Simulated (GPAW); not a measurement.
# CsI (Pm-3m): dielectric function, part 2 of 2

What do local fields and a kernel do to the response of CsI (Pm-3m)?

GPAW 26.7.0; LDA and many-body steps on it, plane waves.

So far. Step 4 (ALDA response): The static value is 3.46. Step 5 (RPA response, local-field cutoff (6×6×6 mesh, 126 …): The static value is 3.20.

**6. RPA response, fewer bands (6×6×6 mesh, 13 bands, screening to 50 eV, broadening 0.2 eV)**

Level of this step: linear response, RPA, on LDA, plane waves, PAW (GPAW).

Input file run.py:

```python
import json
import numpy as np
from gpaw.mpi import world
from gpaw.response.df import DielectricFunction

df = DielectricFunction('full.gpw',
    ecut=50,
    nbands=13,
    eta=0.2,
    frequencies={'type': 'nonlinear', 'domega0': 0.05, 'omega2': 10.0},
    intraband=False,
    txt='df.txt')
res = {'optical': {}, 'eels': []}
for d in 'x':
    y0, y = df.get_dielectric_function(direction=d, xc='RPA', filename=None)
    res['optical'][d] = [y0.real, y0.imag, y.real, y.imag]
res['w'] = df.get_frequencies()
for q_c in []:
    res['eels'].append(df.get_eels_spectrum(q_c=q_c, xc='RPA', filename=None))

if world.rank == 0:
    with open('result.json', 'w') as f:
        json.dump(res, f, default=lambda x: x.tolist())
```

Run with:

```sh
$ mpirun -n 8 gpaw python run.py
```

Numbers of over 12 decimals in the logs are rounded to 6 here.

Log:

```text
Using integrator: PointIntegrator
NonLinearFrequencyDescriptor(from 0.000 to 29.864 eV, 268 points)
Nonperiodic BCs:  [False False False]
Using integrator: PointIntegrator
NonLinearFrequencyDescriptor(from 0.000 to 29.864 eV, 268 points)
Nonperiodic BCs:  [False False False]

Calculating chi0 body with:
    Ground state adapter containing:
    Number of spins: 1
    Number of kpoints: 216
    Number of irreducible kpoints: 20
    Number of completely occupied states: 8
    Number of partially occupied states: 8
    Occupied states memory: 1.6875 M / cpu

[...]
Ground state adapter containing:
    Number of spins: 1
    Number of kpoints: 216
    Number of irreducible kpoints: 20
    Number of completely occupied states: 8
    Number of partially occupied states: 8
    Occupied states memory: 1.6875 M / cpu

    Linear response parametrization:
    Number of frequency points: 268
    Planewave cutoff: 50.0
    Number of bands: 13
    Number of planewaves: 81
    Broadening (eta): 0.2
Integrating chi0 head and wings.

Symmetries of q_c:
    Direct symmetries (Uq -> q): 48
    Indirect symmetries (TUq -> q): 0
In total 48 allowed symmetries.

  [... matrices ...]
20 groups of equivalent kpoints. 90.740741% reduction.

Integral kind: spectral function wings
```

The job ended after 7.2 s (8 MPI ranks of Intel Xeon Platinum 8259CL at 2.50GHz (Skylake/Cascade Lake), shared host; peak memory 2.2 GiB).

Numbers from this step:

| Property | Result |
| --- | --- |
| ε at zero frequency | 2.954 |
| the same without local fields | 3.258 |

**7. RPA response, scissors (6×6×6 mesh, 126 bands, screening to 50 eV, broadening 0.2 eV)**

run.py, as its differences from that of step 6:

```diff
@@ -7,3 +7,3 @@
     ecut=50,
-    nbands=13,
+    nbands=126,
     eta=0.2,
@@ -11,2 +11,3 @@
     intraband=False,
+    eshift=0.5,
     txt='df.txt')
```

Run with:

```sh
$ mpirun -n 8 gpaw python run.py
```

Log:

```text
Using integrator: PointIntegrator
NonLinearFrequencyDescriptor(from 0.000 to 85.992 eV, 378 points)
Nonperiodic BCs:  [False False False]
Using integrator: PointIntegrator
NonLinearFrequencyDescriptor(from 0.000 to 85.992 eV, 378 points)
Nonperiodic BCs:  [False False False]

Calculating chi0 body with:
    Ground state adapter containing:
    Number of spins: 1
    Number of kpoints: 216
    Number of irreducible kpoints: 20
    Number of completely occupied states: 8
    Number of partially occupied states: 8
    Occupied states memory: 1.6875 M / cpu

[...]
Ground state adapter containing:
    Number of spins: 1
    Number of kpoints: 216
    Number of irreducible kpoints: 20
    Number of completely occupied states: 8
    Number of partially occupied states: 8
    Occupied states memory: 1.6875 M / cpu

    Linear response parametrization:
    Number of frequency points: 378
    Planewave cutoff: 50.0
    Number of bands: 126
    Number of planewaves: 81
    Broadening (eta): 0.2
Integrating chi0 head and wings.

Symmetries of q_c:
    Direct symmetries (Uq -> q): 48
    Indirect symmetries (TUq -> q): 0
In total 48 allowed symmetries.

  [... matrices ...]
20 groups of equivalent kpoints. 90.740741% reduction.

Integral kind: spectral function wings
```

Run time: 8.8 s. Hardware: 8 MPI ranks; peak memory 2.9 GiB.

Numbers from this step:

* ε at zero frequency: 3.077
* the same without local fields: 3.679

The static value is 3.08.

**8. RPA response, unknown integration mode (6×6×6 mesh, 126 bands, screening to 30 eV, broadening 0.2 eV)**

run.py, as its differences from that of step 7:

```diff
@@ -6,3 +6,3 @@
 df = DielectricFunction('full.gpw',
-    ecut=50,
+    ecut=30,
     nbands=126,
@@ -11,3 +11,3 @@
     intraband=False,
-    eshift=0.5,
+    integrationmode='gaussian',
     txt='df.txt')
```

Run with:

```sh
$ mpirun -n 8 gpaw python run.py
```

Log:

```text

--- the script ended with ---
ValueError: Integration mode "gaussian" not implemented.
```

Wall time 14 s (8 MPI ranks); peak memory 1.1 GiB.

The run stopped with an error after 14 s.

The program's words: ValueError: Integration mode "gaussian" not implemented.

The fault put into this input: unknown integration mode.

**9. The runs together**

Times are wall times on 8 MPI ranks of Intel Xeon Platinum 8259CL at 2.50GHz (Skylake/Cascade Lake), shared host, good to a factor of about two.

| run | ε(0) | without local fields | time |
| --- | --- | --- | --- |
| RPA response | 3.21 | 3.87 | 20 s |
| ALDA response | 3.46 | 3.87 | 14 s |
| RPA response, local-field cutoff (6×6×6 mesh, 126 bands, screening to 100 eV, broadening 0.2 eV) | 3.20 | 3.87 | 21 s |
| RPA response, fewer bands (6×6×6 mesh, 13 bands, screening to 50 eV, broadening 0.2 eV) | 2.95 | 3.26 | 7.2 s |
| RPA response, scissors (6×6×6 mesh, 126 bands, screening to 50 eV, broadening 0.2 eV) | 3.08 | 3.68 | 8.8 s |

**10. Outcome**

| Property | Result |
| --- | --- |
| RPA response | ε(0) 3.21 |
| ALDA response | ε(0) 3.46 |
| RPA response, local-field cutoff (6×6×6 mesh, 126 bands, screening to 100 eV, broadening 0.2 eV) | ε(0) 3.20 |
| RPA response, fewer bands (6×6×6 mesh, 13 bands, screening to 50 eV, broadening 0.2 eV) | ε(0) 2.95 |
| RPA response, scissors (6×6×6 mesh, 126 bands, screening to 50 eV, broadening 0.2 eV) | ε(0) 3.08 |

What this shows: In the optical limit the electronic ε(0) is 3.21, against 3.87 without local fields. ALDA response: ε(0) = 3.46. RPA response, local-field cutoff (6×6×6 mesh, 126 bands, screening to 100 eV, broadening 0.2 eV): ε(0) = 3.20. RPA response, fewer bands (6×6×6 mesh, 13 bands, screening to 50 eV, broadening 0.2 eV): ε(0) = 2.95. RPA response, scissors (6×6×6 mesh, 126 bands, screening to 50 eV, broadening 0.2 eV): ε(0) = 3.08. ε(0) converges slowly with a Γ-centred mesh, and this one is not shown settled. Unless a shift is named, the levels are those of the density functional, and only a kernel with a long-range part can bind an exciton.

[Paths, hosts, dates, memory and timing lines, banners, echoed tables and standing remarks are left out of the program output.]

[Logs are printed without paths, hosts, clocks, repeated set-up lines and the standing remarks that a program may print on its own settings, such as how far it seeks lower states.]

[Runs of the session that timed out or met a known fault of the program may be left out.]

[Hosts, paths, dates, database ids (printed as entryN), source tags and the programs' standing remarks are cut or masked in the printed files.]
